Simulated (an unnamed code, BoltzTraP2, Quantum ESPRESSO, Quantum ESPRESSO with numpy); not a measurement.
# MgS: band edges in two programs, part 3 of 4

Wanted: the same band-edge quantities of MgS from two programs at one cell.

Quantum ESPRESSO 7.5 and the unnamed code; DFT PBEsol, scalar-relativistic, plane waves, GBRV ultrasoft pseudopotentials (the session's first sound run).

So far, gap on the ground-state mesh (eV): step 2 (ground state, Quantum ESPRESSO) 3.33.

### 6. Deformation potentials, Quantum ESPRESSO

Levels of different cells share no zero. Differences between bands need none; single edges are taken against the potential at the nuclei and a deep semicore band.

Numbers from this step:

| Item | Value |
| --- | --- |
| bulk modulus | 58 GPa |
| conduction volume potential | -1.833 eV, from the deepest semicore band |
| valence volume potential | 3.029 eV, from the deepest semicore band |
| C11 | 70.8 GPa |
| C12 | 51.4 GPa |
| C44 | 28 GPa |
| shear deformation potential b | -0.873 eV (Bir-Pikus, valence band at Γ) |
| shear deformation potential d | -3.444 eV (Bir-Pikus, valence band at Γ) |
| Ξu of the X valleys | 2.265 eV, Herring-Vogt Xi_u of that conduction valley |
| effective acoustic potentials | 1.83, 6.07 eV, electrons and holes, as the scattering model takes them: the volume part, with a shear part where a uniaxial potential or b and d were obtained; below cubic symmetry the r.m.s. over the strain directions that were run, each counted once |
| volume deformation potential of the gap | -4.862 eV, dE_gap/dlnV |
| pressure coefficient of the gap | 83.8 meV/GPa |

Central differences at +-0.01; hydro per unit volume strain; trig: xy = yz = xz; mean over a degenerate set; potential at the nuclei: smooth potential under a Gaussian of 0.2 Å, mean over atoms; neither reference gives absolute potentials. Deformation, by row:

```tsv
strain	band	point	kx (Å⁻¹)	ky (Å⁻¹)	kz (Å⁻¹)	dE/d(strain), from the electrostatic potential at the nuclei (eV)	the same from the deepest semicore band (eV)	lowest branch less the mean (eV)	highest branch less the mean (eV)
hydro	conduction	Γ	0	0	0	-2.916	-1.833	-	-
hydro	conduction	X	-1.112	0	0	2.816	3.9	-	-
hydro	valence	Γ	0	0	0	1.945	3.029	0	0
zz	conduction	Γ	0	0	0	-2.917	-1.829	-	-
zz	conduction	X	-1.112	0	0	2.058	3.146	-	-
zz	conduction	X	0	0	-1.112	4.323	5.411	-	-
zz	valence	Γ	0	0	0	1.944	3.032	-1.745	0.873
trig	conduction	Γ	0	0	0	-0.07	-0.074	-	-
trig	conduction	X	-1.112	0	0	0.01	0.007	-	-
trig	valence	Γ	0	0	0	-0.002	-0.005	-11.93	5.966
```

One per cent more volume, by uniform scaling, moves the gap of 3.33 eV by -49 meV.

### 7. Zone-centre phonons and dielectric response, Quantum ESPRESSO

Polar scattering is set by the two dielectric constants and the longitudinal optical modes, which linear response at the zone centre gives.

This step: DFT PBEsol, scalar-relativistic, plane waves, GBRV ultrasoft pseudopotentials (Quantum ESPRESSO 7.5).

Contents of ph.in:

```
phonons
&inputph
   prefix = 'x'
   outdir = './tmp'
   fildyn = 'g.dyn'
   tr2_ph = 1.0d-16
   epsil = .true.
/
0.000000000 0.000000000 0.000000000
```

Contents of scf.in:

```
&control
   calculation = 'scf'
   prefix = 'x'
   outdir = './tmp'
   pseudo_dir = './pseudo'
   tprnfor = .true.
   tstress = .true.
/
&system
   ibrav = 0
   nat = 2
   ntyp = 2
   ecutwfc = 45.0
   ecutrho = 270.0
   occupations = 'fixed'
   nbnd = 10
/
&electrons
   conv_thr = 1.0d-12
   mixing_beta = 0.7
   electron_maxstep = 100
/
ATOMIC_SPECIES
 Mg     24.3050  Mg.upf
 S      32.0600  S.upf
CELL_PARAMETERS angstrom
     0.000000000    2.824188178    2.824188178
     2.824188178    0.000000000    2.824188178
     2.824188178    2.824188178    0.000000000
ATOMIC_POSITIONS crystal
 Mg     0.000000000   0.000000000   0.000000000
 S      0.750000000   0.750000000   0.750000000
K_POINTS automatic
 6 6 6 0 0 0
```

The run is started by

```console
$ OMP_NUM_THREADS=1 mpirun -n 4 ph.x -nk 4 -in ph.in > ph.out
```

The program printed:

```text
[banner, memory and clock lines left out]
Program PHONON v.7.5

     ./tmp/x.save/

     IMPORTANT: XC functional enforced from input :
     Exchange-correlation= PBESOL
                           (   1   4  10   8   0   0   0)
     Any further DFT definition will be discarded
     Please, verify this is what you really want

     G-vector sticks info

     Reading collected, re-writing distributed wavefunctions in ./tmp/

     Number and degeneracy of irreps per q-point
       N         xq(1)         xq(2)         xq(3)   N irreps
       1   0.000000000   0.000000000   0.000000000       2
        3   3

     Calculation of q =    0.0000000   0.0000000   0.0000000

     phonons

     bravais-lattice index     =            0
     lattice parameter (alat)  =       7.5476  a.u.
     unit-cell volume          =     304.0237 (a.u.)^3
     number of atoms/cell      =            2
     number of atomic types    =            2
     kinetic-energy cut-off    =      45.0000  Ry
     charge density cut-off    =     270.0000  Ry
     convergence threshold     =      1.0E-16
     beta                      =       0.7000
     number of iterations used =            4
     Exchange-correlation= PBESOL
                           (   1   4  10   8   0   0   0)

     celldm(1)=    7.54758  celldm(2)=    0.00000  celldm(3)=    0.00000
     celldm(4)=    0.00000  celldm(5)=    0.00000  celldm(6)=    0.00000

     crystal axes: (cart. coord. in units of alat)
               a(1) = (  0.0000  0.7071  0.7071 )
               a(2) = (  0.7071  0.0000  0.7071 )
               a(3) = (  0.7071  0.7071  0.0000 )

     reciprocal axes: (cart. coord. in units 2 pi/alat)
               b(1) = ( -0.7071  0.7071  0.7071 )
               b(2) = (  0.7071 -0.7071  0.7071 )
               b(3) = (  0.7071  0.7071 -0.7071 )

     Atoms inside the unit cell:

     Cartesian axes

     site n.  atom      mass           positions (alat units)
        1  Mg     24.3050   tau(    1) = (    0.00000    0.00000    0.00000  )
        2  S      32.0600   tau(    2) = (    1.06066    1.06066    1.06066  )

     Computing dynamical matrix for
                    q = (   0.0000000   0.0000000   0.0000000 )

     25 Sym.Ops. (with q -> -q+G )

     G cutoff =  389.6001  (  22899 G-vectors)     FFT grid: ( 40, 40, 40)
     G cutoff =  259.7334  (  12339 G-vectors)  smooth grid: ( 36, 36, 36)
     number of k points=    16
                       cart. coord. in units 2pi/alat
        k(    1) = (   0.0000000   0.0000000   0.0000000), wk =   0.0092593
        k(    2) = (   0.1178511   0.1178511  -0.1178511), wk =   0.0740741
        k(    3) = (   0.2357023   0.2357023  -0.2357023), wk =   0.0740741
        k(    4) = (  -0.3535534  -0.3535534   0.3535534), wk =   0.0370370
        k(    5) = (   0.2357023   0.0000000  -0.0000000), wk =   0.0555556
        k(    6) = (   0.3535534   0.1178511  -0.1178511), wk =   0.2222222
        k(    7) = (  -0.2357023  -0.4714045   0.4714045), wk =   0.2222222
        k(    8) = (  -0.1178511  -0.3535534   0.3535534), wk =   0.2222222
        k(    9) = (   0.0000000  -0.2357023   0.2357023), wk =   0.1111111
        k(   10) = (   0.4714045   0.0000000  -0.0000000), wk =   0.0555556
        k(   11) = (  -0.1178511  -0.5892557   0.5892557), wk =   0.2222222
        k(   12) = (  -0.0000000  -0.4714045   0.4714045), wk =   0.1111111
        k(   13) = (  -0.7071068   0.0000000   0.0000000), wk =   0.0277778
        k(   14) = (  -0.2357023  -0.4714045   0.7071068), wk =   0.2222222
        k(   15) = (  -0.1178511  -0.3535534   0.5892557), wk =   0.2222222
        k(   16) = (  -0.7071068   0.2357023   0.0000000), wk =   0.1111111

     PseudoPot. # 1 for Mg read from file:
     ./pseudo/Mg.upf
     Pseudo is Ultrasoft, Zval = 10.0
     Using radial grid of  821 points,  7 beta functions with:
                l(1) =   0
                l(2) =   0
                l(3) =   0
                l(4) =   1
                l(5) =   1
                l(6) =   2
                l(7) =   2
     Q(r) pseudized with  8 coefficients,  rinner =    1.200   1.200   1.200
                                                       1.200   1.200

     PseudoPot. # 2 for S  read from file:
     ./pseudo/S.upf
     Pseudo is Ultrasoft + core correction, Zval =  6.0
     Using radial grid of  907 points,  6 beta functions with:
                l(1) =   0
                l(2) =   0
                l(3) =   1
                l(4) =   1
                l(5) =   2
                l(6) =   2
     Q(r) pseudized with  8 coefficients,  rinner =    1.300   1.300   1.300
                                                       1.300   1.300

     Mode symmetry, T_d (-43m)  point group:

     Electric field:
     Dielectric constant
     Born effective charges as d Force / d E

     Atomic displacements:
     There are    2 irreducible representations

     Representation     1      3 modes -  To be done

     Representation     2      3 modes -  To be done

     Alpha used in Ewald sum =   2.7000

     Electric Fields Calculation

      thresh= 1.000E-02 alpha_mix =  0.700 |ddv_scf|^2 =  2.350E-07

      thresh= 4.848E-05 alpha_mix =  0.700 |ddv_scf|^2 =  2.949E-08

      thresh= 1.717E-05 alpha_mix =  0.700 |ddv_scf|^2 =  5.192E-10

      thresh= 2.279E-06 alpha_mix =  0.700 |ddv_scf|^2 =  2.592E-12

      thresh= 1.610E-07 alpha_mix =  0.700 |ddv_scf|^2 =  7.639E-15

      thresh= 8.740E-09 alpha_mix =  0.700 |ddv_scf|^2 =  2.534E-16

      thresh= 1.592E-09 alpha_mix =  0.700 |ddv_scf|^2 =  1.598E-18

     End of electric fields calculation

          Dielectric constant in cartesian axis

          (       4.209970132       0.000000000       0.000000000 )
          (      -0.000000000       4.209970132      -0.000000000 )
          (       0.000000000      -0.000000000       4.209970132 )

          Effective charges (d Force / dE) in cartesian axis without acoustic sum rule applied (asr)

           atom    1  Mg    Mean Z*:        1.88691
      Ex  (        1.88691       -0.00000        0.00000 )
      Ey  (        0.00000        1.88691        0.00000 )
      Ez  (       -0.00000        0.00000        1.88691 )
           atom    2  S     Mean Z*:       -1.90575
      Ex  (       -1.90575       -0.00000       -0.00000 )
      Ey  (       -0.00000       -1.90575        0.00000 )
      Ez  (        0.00000        0.00000       -1.90575 )

          Effective charges Sum: Mean:       -0.01884
             -0.01884       -0.00000        0.00000
             -0.00000       -0.01884        0.00000
              0.00000        0.00000       -0.01884

          Effective charges (d Force / dE) in cartesian axis with asr applied:
           atom    1  Mg    Mean Z*:        1.89633
      E*x (        1.89633       -0.00000        0.00000 )
      E*y (        0.00000        1.89633       -0.00000 )
      E*z (       -0.00000        0.00000        1.89633 )
           atom    2  S     Mean Z*:       -1.89633
      E*x (       -1.89633        0.00000       -0.00000 )
      E*y (       -0.00000       -1.89633        0.00000 )
      E*z (        0.00000       -0.00000       -1.89633 )

     Representation #   1 modes #   1   2   3

     Self-consistent Calculation

      thresh= 1.000E-02 alpha_mix =  0.700 |ddv_scf|^2 =  1.761E-07

      thresh= 4.196E-05 alpha_mix =  0.700 |ddv_scf|^2 =  1.999E-08

      thresh= 1.414E-05 alpha_mix =  0.700 |ddv_scf|^2 =  2.386E-10

      thresh= 1.545E-06 alpha_mix =  0.700 |ddv_scf|^2 =  7.102E-13

      thresh= 8.427E-08 alpha_mix =  0.700 |ddv_scf|^2 =  6.644E-15

      thresh= 8.151E-09 alpha_mix =  0.700 |ddv_scf|^2 =  6.658E-17

     End of self-consistent calculation

     Convergence has been achieved

     Representation #   2 modes #   4   5   6

     Self-consistent Calculation

      thresh= 1.000E-02 alpha_mix =  0.700 |ddv_scf|^2 =  1.946E-06

      thresh= 1.395E-04 alpha_mix =  0.700 |ddv_scf|^2 =  1.939E-08

      thresh= 1.392E-05 alpha_mix =  0.700 |ddv_scf|^2 =  1.772E-09

      thresh= 4.209E-06 alpha_mix =  0.700 |ddv_scf|^2 =  7.535E-11

      thresh= 8.680E-07 alpha_mix =  0.700 |ddv_scf|^2 =  1.838E-12

      thresh= 1.356E-07 alpha_mix =  0.700 |ddv_scf|^2 =  7.044E-15

      thresh= 8.393E-09 alpha_mix =  0.700 |ddv_scf|^2 =  3.174E-16

      thresh= 1.781E-09 alpha_mix =  0.700 |ddv_scf|^2 =  3.214E-18

     End of self-consistent calculation

     Convergence has been achieved

     Number of q in the star =    1
     List of q in the star:
          1   0.000000000   0.000000000   0.000000000

          Dielectric constant in cartesian axis

          (       4.209970132       0.000000000       0.000000000 )
          (      -0.000000000       4.209970132      -0.000000000 )
          (       0.000000000      -0.000000000       4.209970132 )

          Effective charges (d Force / dE) in cartesian axis without acoustic sum rule applied (asr)

           atom    1  Mg    Mean Z*:        1.88691
      Ex  (        1.88691       -0.00000        0.00000 )
      Ey  (        0.00000        1.88691        0.00000 )
      Ez  (       -0.00000        0.00000        1.88691 )
           atom    2  S     Mean Z*:       -1.90575
      Ex  (       -1.90575       -0.00000       -0.00000 )
      Ey  (       -0.00000       -1.90575        0.00000 )
      Ez  (        0.00000        0.00000       -1.90575 )

          Effective charges Sum: Mean:       -0.01884
             -0.01884       -0.00000        0.00000
             -0.00000       -0.01884        0.00000
              0.00000        0.00000       -0.01884

          Effective charges (d Force / dE) in cartesian axis with asr applied:
           atom    1  Mg    Mean Z*:        1.89633
      E*x (        1.89633       -0.00000        0.00000 )
      E*y (        0.00000        1.89633       -0.00000 )
      E*z (       -0.00000        0.00000        1.89633 )
           atom    2  S     Mean Z*:       -1.89633
      E*x (       -1.89633        0.00000       -0.00000 )
      E*y (       -0.00000       -1.89633        0.00000 )
      E*z (        0.00000       -0.00000       -1.89633 )

     Diagonalizing the dynamical matrix

     q = (    0.000000000   0.000000000   0.000000000 )

 **************************************************************************
     freq (    1) =      -0.724727 [THz] =     -24.174293 [cm-1]
     freq (    2) =      -0.724727 [THz] =     -24.174293 [cm-1]
     freq (    3) =      -0.724727 [THz] =     -24.174293 [cm-1]
     freq (    4) =       9.945150 [THz] =     331.734480 [cm-1]
     freq (    5) =       9.945150 [THz] =     331.734480 [cm-1]
     freq (    6) =       9.945150 [THz] =     331.734480 [cm-1]
 **************************************************************************

     Mode symmetry, T_d (-43m)  point group:

     freq (   1-   3) =        -24.2  [cm-1]   --> T_2  G_15 P_4   I+R
     freq (   4-   6) =        331.7  [cm-1]   --> T_2  G_15 P_4   I+R
```

This step gave:

- Γ frequencies: -24.17, -24.17, -24.17, 331.7, 331.7, 331.7 cm⁻¹ (negative: imaginary), no sum rule, no LO-TO term
- Γ symmetry: T_2 G_15 P_4 I+R, T_2 G_15 P_4 I+R, T_2 G_15 P_4 I+R, T_2 G_15 P_4 I+R, T_2 G_15 P_4 I+R, T_2 G_15 P_4 I+R

ε∞:

```
4.21 0.00 0.00
0.00 4.21 0.00
0.00 0.00 4.21
```

Born charge (rows field, columns displacement), before the sum rule (e), principal values of the symmetric part by kind of site:

```tsv
atom	atoms with these values	low	middle	high	mean
Mg1	1	1.89	1.89	1.89	1.89
S2	1	-1.91	-1.91	-1.91	-1.91
```

In full for S2:

```
-1.91  0.00  0.00
 0.00 -1.91  0.00
 0.00  0.00 -1.91
```

Normalised displacements of the dynamical-matrix file; no sum rule. Modes at Γ, with each element's share of the kinetic energy (negative means imaginary):

```tsv
mode	frequency (cm⁻¹)	symmetry	Mg %	S %
1	-24.2	T_2 G_15 P_4 I+R	43	57
2	-24.2	T_2 G_15 P_4 I+R	43	57
3	-24.2	T_2 G_15 P_4 I+R	43	57
4	331.7	T_2 G_15 P_4 I+R	57	43
5	331.7	T_2 G_15 P_4 I+R	57	43
6	331.7	T_2 G_15 P_4 I+R	57	43
```

Displacements in mode 2 (-24.2 cm⁻¹), the largest set to 1:
```
Mg1 0.25 1.00 0.44
S2  0.25 1.00 0.44
```

Displacements in mode 6 (331.7 cm⁻¹), the largest set to 1:
```
Mg1  0.02 -1.00 -0.61
S2  -0.02  0.76  0.47
```

The three lowest modes stand at up to 24 cm⁻¹ in size, where pure translations would give zero.

### 8. Modes, infrared intensities and the static constant, Quantum ESPRESSO

The dynamical matrix is diagonalised with the sum rule, and the modes' dipoles give the ionic part of the static constant.

Contents of dynmat.in:

```
&input
   fildyn = 'g.dyn'
   asr = 'simple'
   fileig = 'dynmat.eig'
   lperm = .true.
/
```

The run is started by

```console
$ dynmat.x -in dynmat.in > dynmat.out
```

The program printed:

```text
[banner, memory and clock lines left out]
Program DYNMAT v.7.5

     Reading Dynamical Matrix from file g.dyn
     ...Force constants read
     ...epsilon and Z* read
     A direction for q was not specified:TO-LO splitting will be absent

     Polarizability (A^3 units)
     multiply by 0.483094 for Clausius-Mossotti correction
        11.508057   -0.000000    0.000000
         0.000000   11.508057   -0.000000
         0.000000   -0.000000   11.508057

     IR activities are in (D/A)^2/amu units

# mode   [cm-1]    [THz]      IR
    1     -0.00   -0.0000    0.0000
    2     -0.00   -0.0000    0.0000
    3      0.00    0.0000    0.0000
    4    332.70    9.9740    6.0013
    5    332.70    9.9740    6.0013
    6    332.70    9.9740    6.0013

Electronic dielectric permittivity tensor (relative, adimensional)
         4.209970   -0.000000    0.000000
         0.000000    4.209970   -0.000000
         0.000000   -0.000000    4.209970

 ... with zone-center polar mode contributions
         6.776784   -0.000000   -0.000000
        -0.000000    6.776784    0.000000
        -0.000000    0.000000    6.776784
```

This step gave:

| Property | Result |
| --- | --- |
| frequencies | 0, 0, 0, 332.7, 332.7, 332.7 cm⁻¹ |

Unit eigenvectors of the mass-weighted matrix after the sum rule; no LO-TO term. Modes at Γ, with each element's share of the kinetic energy:

```tsv
mode	frequency (cm⁻¹)	symmetry	Mg %	S %
1	0.0	T_2 G_15 P_4 I+R	43	57
2	0.0	T_2 G_15 P_4 I+R	43	57
3	0.0	T_2 G_15 P_4 I+R	43	57
4	332.7	T_2 G_15 P_4 I+R	57	43
5	332.7	T_2 G_15 P_4 I+R	57	43
6	332.7	T_2 G_15 P_4 I+R	57	43
```

Displacements in mode 6 (332.7 cm⁻¹), the largest set to 1:
```
Mg1  0.00  0.00  1.00
S2   0.00  0.00 -0.76
```

Each mode apart, no LO-TO term. Infrared lines, with heights relative to the strongest:

```tsv
position (cm⁻¹)	lines merged	label	IR intensity, relative
333	3	T_2 G_15 P_4 I+R	100
```

ε₀ (ions relaxed, fixed cell):

```
6.78 0.00 0.00
0.00 6.78 0.00
0.00 0.00 6.78
```

The highest mode in this list at Γ, 332.7 cm⁻¹, has its largest share on Mg (57 % of the kinetic energy). The strongest infrared line lies at 333 cm⁻¹ (T_2 G_15 P_4 I+R).

(Continued in part 4 of 4.)

[Launcher and loader lines and one remark on files are left out of these logs.]

[Logs are printed without paths, hosts, clocks, repeated set-up lines and the standing remarks that a program may print on its own settings, such as how far it seeks lower states.]

[Hosts, paths, dates, database ids (printed as entryN), source tags and the programs' standing remarks are cut or masked in the printed files.]
